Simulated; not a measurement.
# Where Se_B puts its levels in the gap of GaBO3 (R-3c)

Wanted: the transition levels of a substitutional impurity in GaBO3 (R-3c), from a cell of 80 host atoms with 1 B taken out and 1 Se put in.

Method: place-levels on PBEsol runs: charge-transition levels and formation energies with image-charge correction and potential alignment at the atomic sites.

Most raw output is cut from this account.

## 1. The starting structure

The cell holds 80 atoms: 16 Ga, 15 B, 48 O and 1 Se. Cell: a = 10.832 Å, b = 10.832 Å, c = 10.832 Å, α = 50.1°, β = 50.1°, γ = 50.1°. It derives from GaBO3 (space group R-3c). Nearest the centre at fractional (0.625, 0.625, 0.125): Se63 at 0.00 Å, O46 at 1.38 Å, O25 at 1.38 Å, O77 at 1.38 Å, O70 at 2.86 Å, O68 at 2.86 Å, O69 at 2.86 Å, O49 at 2.86 Å.

Screening for the image-charge correction: ε∞ = (3.90, 3.90, 3.48), ε0 = (10.39, 10.39, 11.08), from a response run on this crystal (DFPT, PBEsol) at that run's own cell.

The cell's shortest repeat is 9.2 Å.

## 2. The runs of each charge state

Levels follow from differences of total energies between charge states, each relaxed by itself.

Random displacements of about 0.05 Å break the site symmetry at the start, so that the relaxation can reach a distorted minimum if there is one. Forces are taken at one point at (¼, ¼, ¼). The cell holds 1 electron fewer than the neutral one, with a uniform background that keeps it neutral on the whole.

The sampling was tested on the host first: at the k-points planned (1x1x1 shifted 0.25 0.25 0.25) its energy lies 0.011 eV an atom from the dense-mesh value, under the bound of 0.02 eV set for this test; that bounds the host's error, not the defect's.

One state's input; the others differ in charge, spin, start and seed, and in occupations where the table says so.

qp1.relax/input.yaml reads:

```yaml
crystal:
  lattice:
    - [2.29245231, 1.32354796, 4.72492267]
    - [-2.29245231, 1.32354796, 4.72492267]
    - [0.0, -2.64709591, 4.72492267]
  atoms:
    - { symbol: Ga, position: [0.5, 0.5, 0.5] }
    - { symbol: Ga, position: [0.0, 0.0, 0.0] }
    - { symbol: B, position: [0.25, 0.25, 0.25] }
    - { symbol: B, position: [0.75, 0.75, 0.75] }
    - { symbol: O, position: [0.94892307, 0.55107693, 0.25] }
    - { symbol: O, position: [0.25, 0.94892307, 0.55107693] }
    - { symbol: O, position: [0.55107693, 0.25, 0.94892307] }
    - { symbol: O, position: [0.75, 0.05107693, 0.44892307] }
    - { symbol: O, position: [0.44892307, 0.75, 0.05107693] }
    - { symbol: O, position: [0.05107693, 0.44892307, 0.75] }
  supercell: [2, 2, 2]
  defects: [{ substitution: { at: 62, symbol: Se } }]
total_charge: 1
basis:
  ecutwfc: 420
  xc_grid: 2
hamiltonian:
  xc: pbesol
kpoints:
  mp_grid: { grid: [1, 1, 1], shift: [0.25, 0.25, 0.25] }
scf:
  occupations: { method: fixed }
  max_iter: 100
output:
  forces: true
  charged_corrections: { epsilon: [3.9, 3.9, 3.48], static_epsilon: [10.39, 10.39, 11.08] }
relax:
  f_tol: 0.02
  max_steps: 80
  random_displacement: { amplitude: 0.05, seed: 761 }
checkpoint:
  write: "../qp1.relax.run"
  compress: false
  write_wavefunctions: true
  write_every: 100000
```

Launch:

```bash
$ dft run input.yaml --threads 4 --pin off --max-ram 7536MiB --backend cpu --events-out ev --progress --plain --runs-dir out
```

Defect states can disperse in a cell of this size, so the energy is taken again at a 2×2×2 shifted mesh, on the relaxed structure.

The run of this state that the levels use, under PBEsol:

qp1.point/input.yaml reads:

```yaml
crystal:
  checkpoint: "../qp1.relax.run"
  host: checkpoint
total_charge: 1
basis:
  ecutwfc: 420
  xc_grid: 2
hamiltonian:
  xc: pbesol
kpoints:
  mp_grid: { grid: [2, 2, 2], shift: [0.5, 0.5, 0.5] }
scf:
  occupations: { method: fermi_dirac, width: 0.01 }
  max_iter: 100
output:
  forces: true
  eigenvalues: true
  charged_corrections:
    epsilon: [3.9, 3.9, 3.48]
    static_epsilon: [10.39, 10.39, 11.08]
    defect_position: [0.625, 0.625, 0.125]
  eigenstates: { localisation: true }
  populations: true
  band_densities: [{ bands: [v1, v1] }, { bands: [c1, c1] }]
  write_density: true
  write_potential: true
  volumetric_format: npy
  elf: true
checkpoint:
  read: "../qp1.relax.run"
  write: "../qp1.point.run"
  compress: false
  write_wavefunctions: false
  write_every: 100000
```

Relaxations under PBEsol at one point at (¼, ¼, ¼); times on 4 threads of Arm Neoverse V1, shared host:

```
charge  moment (μB)  occupations    outcome  steps  largest displacement against the far atoms (Å)     time
     0            1        fixed  converged     11                                            0.43  5.9 min
    +1            0        fixed  converged      9                                            0.64  2.2 min
```

Single points under PBEsol at a 2×2×2 shifted mesh; times on 4 threads of Arm Neoverse V1, shared host:

```
charge  moment (μB)  occupations    outcome     time
     0            1  fermi-dirac  converged  3.7 min
    +1            0  fermi-dirac  converged  1.8 min
```

Distances (Å) from Se63 to the nearest atoms after relaxation with PBEsol:

```
charge  moment (μB)      1.      2.      3.      4.      5.      6.
     0            1  O 1.83  O 1.83  O 1.83  O 2.68  O 2.68  O 2.68
    +1            0  O 1.74  O 1.74  O 1.74  O 2.39  O 2.39  O 2.39
```

## 3. place-levels, PBEsol

A charged cell interacts with its images and the background, and its potential has another zero than the host's. place-levels removes the first by a point-charge model, screened by the static dielectric constant since the ions have relaxed around the charge, and the second by comparing potentials at atoms far from the defect.

The host is a run of the defect-free crystal in the same cutoffs, grids and k-points, so that basis and sampling errors cancel in part in the differences. Its band edges come from a run of the primitive cell that searches the zone for them. Chemical potentials are energies per atom of B (alpha-rhombohedral (B12)) and Se (trigonal (grey) selenium), run with the same functional and cutoff.

levels.point.yaml reads:

```yaml
host:
  run: host.point.run
  levels_from: { run: edges.point.run }
states: [q0_M1.point.run, qp1.point.run]
geometry_from:
  q0_M1.point.run: q0_M1.relax.run
  qp1.point.run: qp1.relax.run
  host.point.run: host.relax.run
chemical_potentials:
  B:
    energy: -152.668189
    dataset: "<sha256 of the dataset>"
  Se:
    energy: -5424.207155
    dataset: <sha256 of the dataset>
epsilon: [3.9, 3.9, 3.48]
static_epsilon: [10.39, 10.39, 11.08]
vertical:
  - { from: qp1.point.run, to: qp1.point_neutral.run }
```

Launch:

```bash
$ dft place-levels levels.point.yaml -- --threads 4 --pin off --max-ram 7536MiB
```

Run time: 0.27 s. Hardware: 4 threads of Arm Neoverse V1, shared host.

Levels between the charges placed, in eV above the valence top:

```
        gap (eV)  (+1/0)
PBEsol      4.17    3.90
```

Corrections by state:

```
charge  moment (μB)  image terms and alignment (eV)  band filling (eV)                                  ε used  over the lowest of its charge, as the program ranks them, band filling apart (eV)
    +1          0.0                           0.479                  -  principal values (10.39, 10.39, 11.08)                                                                              0.000
     0          1.0                           0.000                  -                                       -                                                                              0.000
```

The charged structures listed were also run neutral, and place-levels reads from each pair, by the potential or the spins, how wide the charge is by which they differ; that can be the carrier of either run.

```
charge  rms radius (Å)  spread where it is widest against the cell (Å)  wide from (Å)  reading
    +1             4.5                                            2.60           1.32     wide
```

The neutral runs of these pairs need not share the spin of the lowest neutral state, and very wide values only mean spread over the cell.

From the program's caveats on the states, each cut to its opening words:

- charge +1: it parts from the run at its places by a charge that spreads by about 2.6 Å along one vector (1.3 Å or more is wide), by its potential at epsilon [3.9, 3.9, [...]
- charge +1: its alignment with the host at atomic sites is doubtful: the mean over the far sites moves by -0.0519 eV from their farther parts to their nearer, more than [...]
- charge +1: its displacements don't fall off away from the defect: farther atoms stand 0.027 Å off the host's places
- charge 0 (1 μB): its displacements don't fall off away from the defect: farther atoms stand 0.03 Å off the host's places

Chemical potentials of the elements' reference phases, run alike. Formation energies (elemental references), with the Fermi level at the valence top and at the conduction bottom (gap 4.17 eV):

```
charge  at valence top (eV)  at conduction bottom (eV)  correction included (eV)
    +1                 4.81                       8.98                      0.48
     0                 8.71                       8.71                      0.00
```

(Fermi level (eV), lowest formation energy (eV)): (0.00, 4.81), (0.38, 5.19), (0.76, 5.57), (1.14, 5.95), (1.51, 6.33), (1.89, 6.71), (2.27, 7.09), (2.65, 7.47), (3.03, 7.84), (3.41, 8.22), (3.79, 8.60), (4.17, 8.71)

## 4. Effect of the sampling

The relaxations' own energies give the levels at their sampling, for comparison.

levels.relax_mesh.yaml reads:

```yaml
host:
  run: host.relax.run
  levels_from: { run: edges.relax.run }
states: [q0_M1.relax.run, qp1.relax.run]
chemical_potentials:
  B:
    energy: -152.668189
    dataset: "<sha256 of the dataset>"
  Se:
    energy: -5424.207155
    dataset: <sha256 of the dataset>
```

Launch:

```bash
$ dft place-levels levels.relax_mesh.yaml -- --threads 4 --pin off --max-ram 7536MiB
```

Run time: 0.13 s. Hardware: 4 threads.

Levels between neighbouring charges, in eV above the valence top:

```
                        gap (eV)  (+1/0)
one point at (¼, ¼, ¼)      4.17    3.82
  a 2×2×2 shifted mesh      4.17    3.90
```

Going from one point at (¼, ¼, ¼) to a 2×2×2 shifted mesh moves the levels that carry no band-filling term by up to 0.08 eV and formation energies against the elements by up to 0.19 eV.

## 5. What a wrong or other choice does

The levels are placed again with one choice changed, to see how much they rest on it.

levels.try0.yaml is levels.point.yaml with these lines changed:

```diff
-epsilon: [3.9, 3.9, 3.48]
-static_epsilon: [10.39, 10.39, 11.08]
+epsilon: 4.99
+static_epsilon: 14.12
```

Launch:

```bash
$ dft place-levels levels.try0.yaml -- --threads 4 --pin off --max-ram 7536MiB
```

Elapsed: 0.28 s, on 4 threads of Arm Neoverse V1, shared host.

The change: single dielectric constants in place of the tensors, a third over their means.

Levels in eV above the valence top; the changed ones are not the defect's:

```
           gap (eV)  (+1/0)
  changed      4.17    3.94
as set up      4.17    3.90
```

The largest shift is 0.04 eV.

## 6. Another choice

levels.try1.yaml is levels.point.yaml with these lines changed:

```diff
-epsilon: [3.9, 3.9, 3.48]
-static_epsilon: [10.39, 10.39, 11.08]
+epsilon: 1.0001
+static_epsilon: 1.0001
```

Launch:

```bash
$ dft place-levels levels.try1.yaml -- --threads 4 --pin off --max-ram 7536MiB
```

The job ended after 0.27 s (4 threads of Arm Neoverse V1, shared host).

The change: no screening of the image charge.

Levels in eV above the valence top; the changed ones are not the defect's:

```
           gap (eV)  (+1/0)
  changed      4.17    2.54
as set up      4.17    3.90
```

The largest shift is 1.36 eV.

## 7. What came out

* gap of the host: 4.17 eV (PBEsol)
* level (plus 1/0): 3.90 eV above the valence top
* lowest of the charges placed, just above the valence top (0.02 eV): +1
* lowest of the charges placed, just below the conduction bottom (0.02 eV): 0
* lowest formation energy at mid-gap of the charges run, elemental references: 6.90 eV

Of the charges placed (0 and +1), the lowest changes at 3.90 eV (+1/0) above the valence top, in a gap of 4.17 eV. (+1/0) lies nearer to a band edge than the share of the finite-size correction in it (0.48 eV), and that correction holds for a localised charge alone. Charges above +1 and below 0 were not placed, so these runs say nothing of levels that involve them. States placed: +1 at 0 μB; 0 at 1 μB. Other spin states or structures, where not listed, weren't placed. Se is taken at its element; compounds, which aren't counted here, bound the chemical potentials and would shift these formation energies. Going from one point at (¼, ¼, ¼) to a 2×2×2 shifted mesh moves the levels that carry no band-filling term by up to 0.08 eV and formation energies against the elements by up to 0.19 eV. The program doubts the alignment of potentials for at least one state, a sign that the cell is small. Limits: PBEsol makes the gap too small and tends to spread out bound carriers; where a gas molecule sets a chemical potential or the host's formation energy, its binding is uncorrected.

[Logs are printed without paths, hosts, clocks, repeated set-up lines and the standing remarks that a program may print on its own settings, such as how far it seeks lower states.]

[Hosts, paths, dates, database ids (printed as entryN), source tags and the programs' standing remarks are cut or masked in the printed files.]

[Where a table of states has a column of steps, it counts the stored structures, which are thinned; the runs took as many ionic steps or more.]

[A defect's name tells the site on which it was built; relaxed atoms can leave that site.]

[For some hosts the program warned that the k-mesh of the response run may be too coarse for force constants and the static dielectric constant; such warnings are not shown here.]
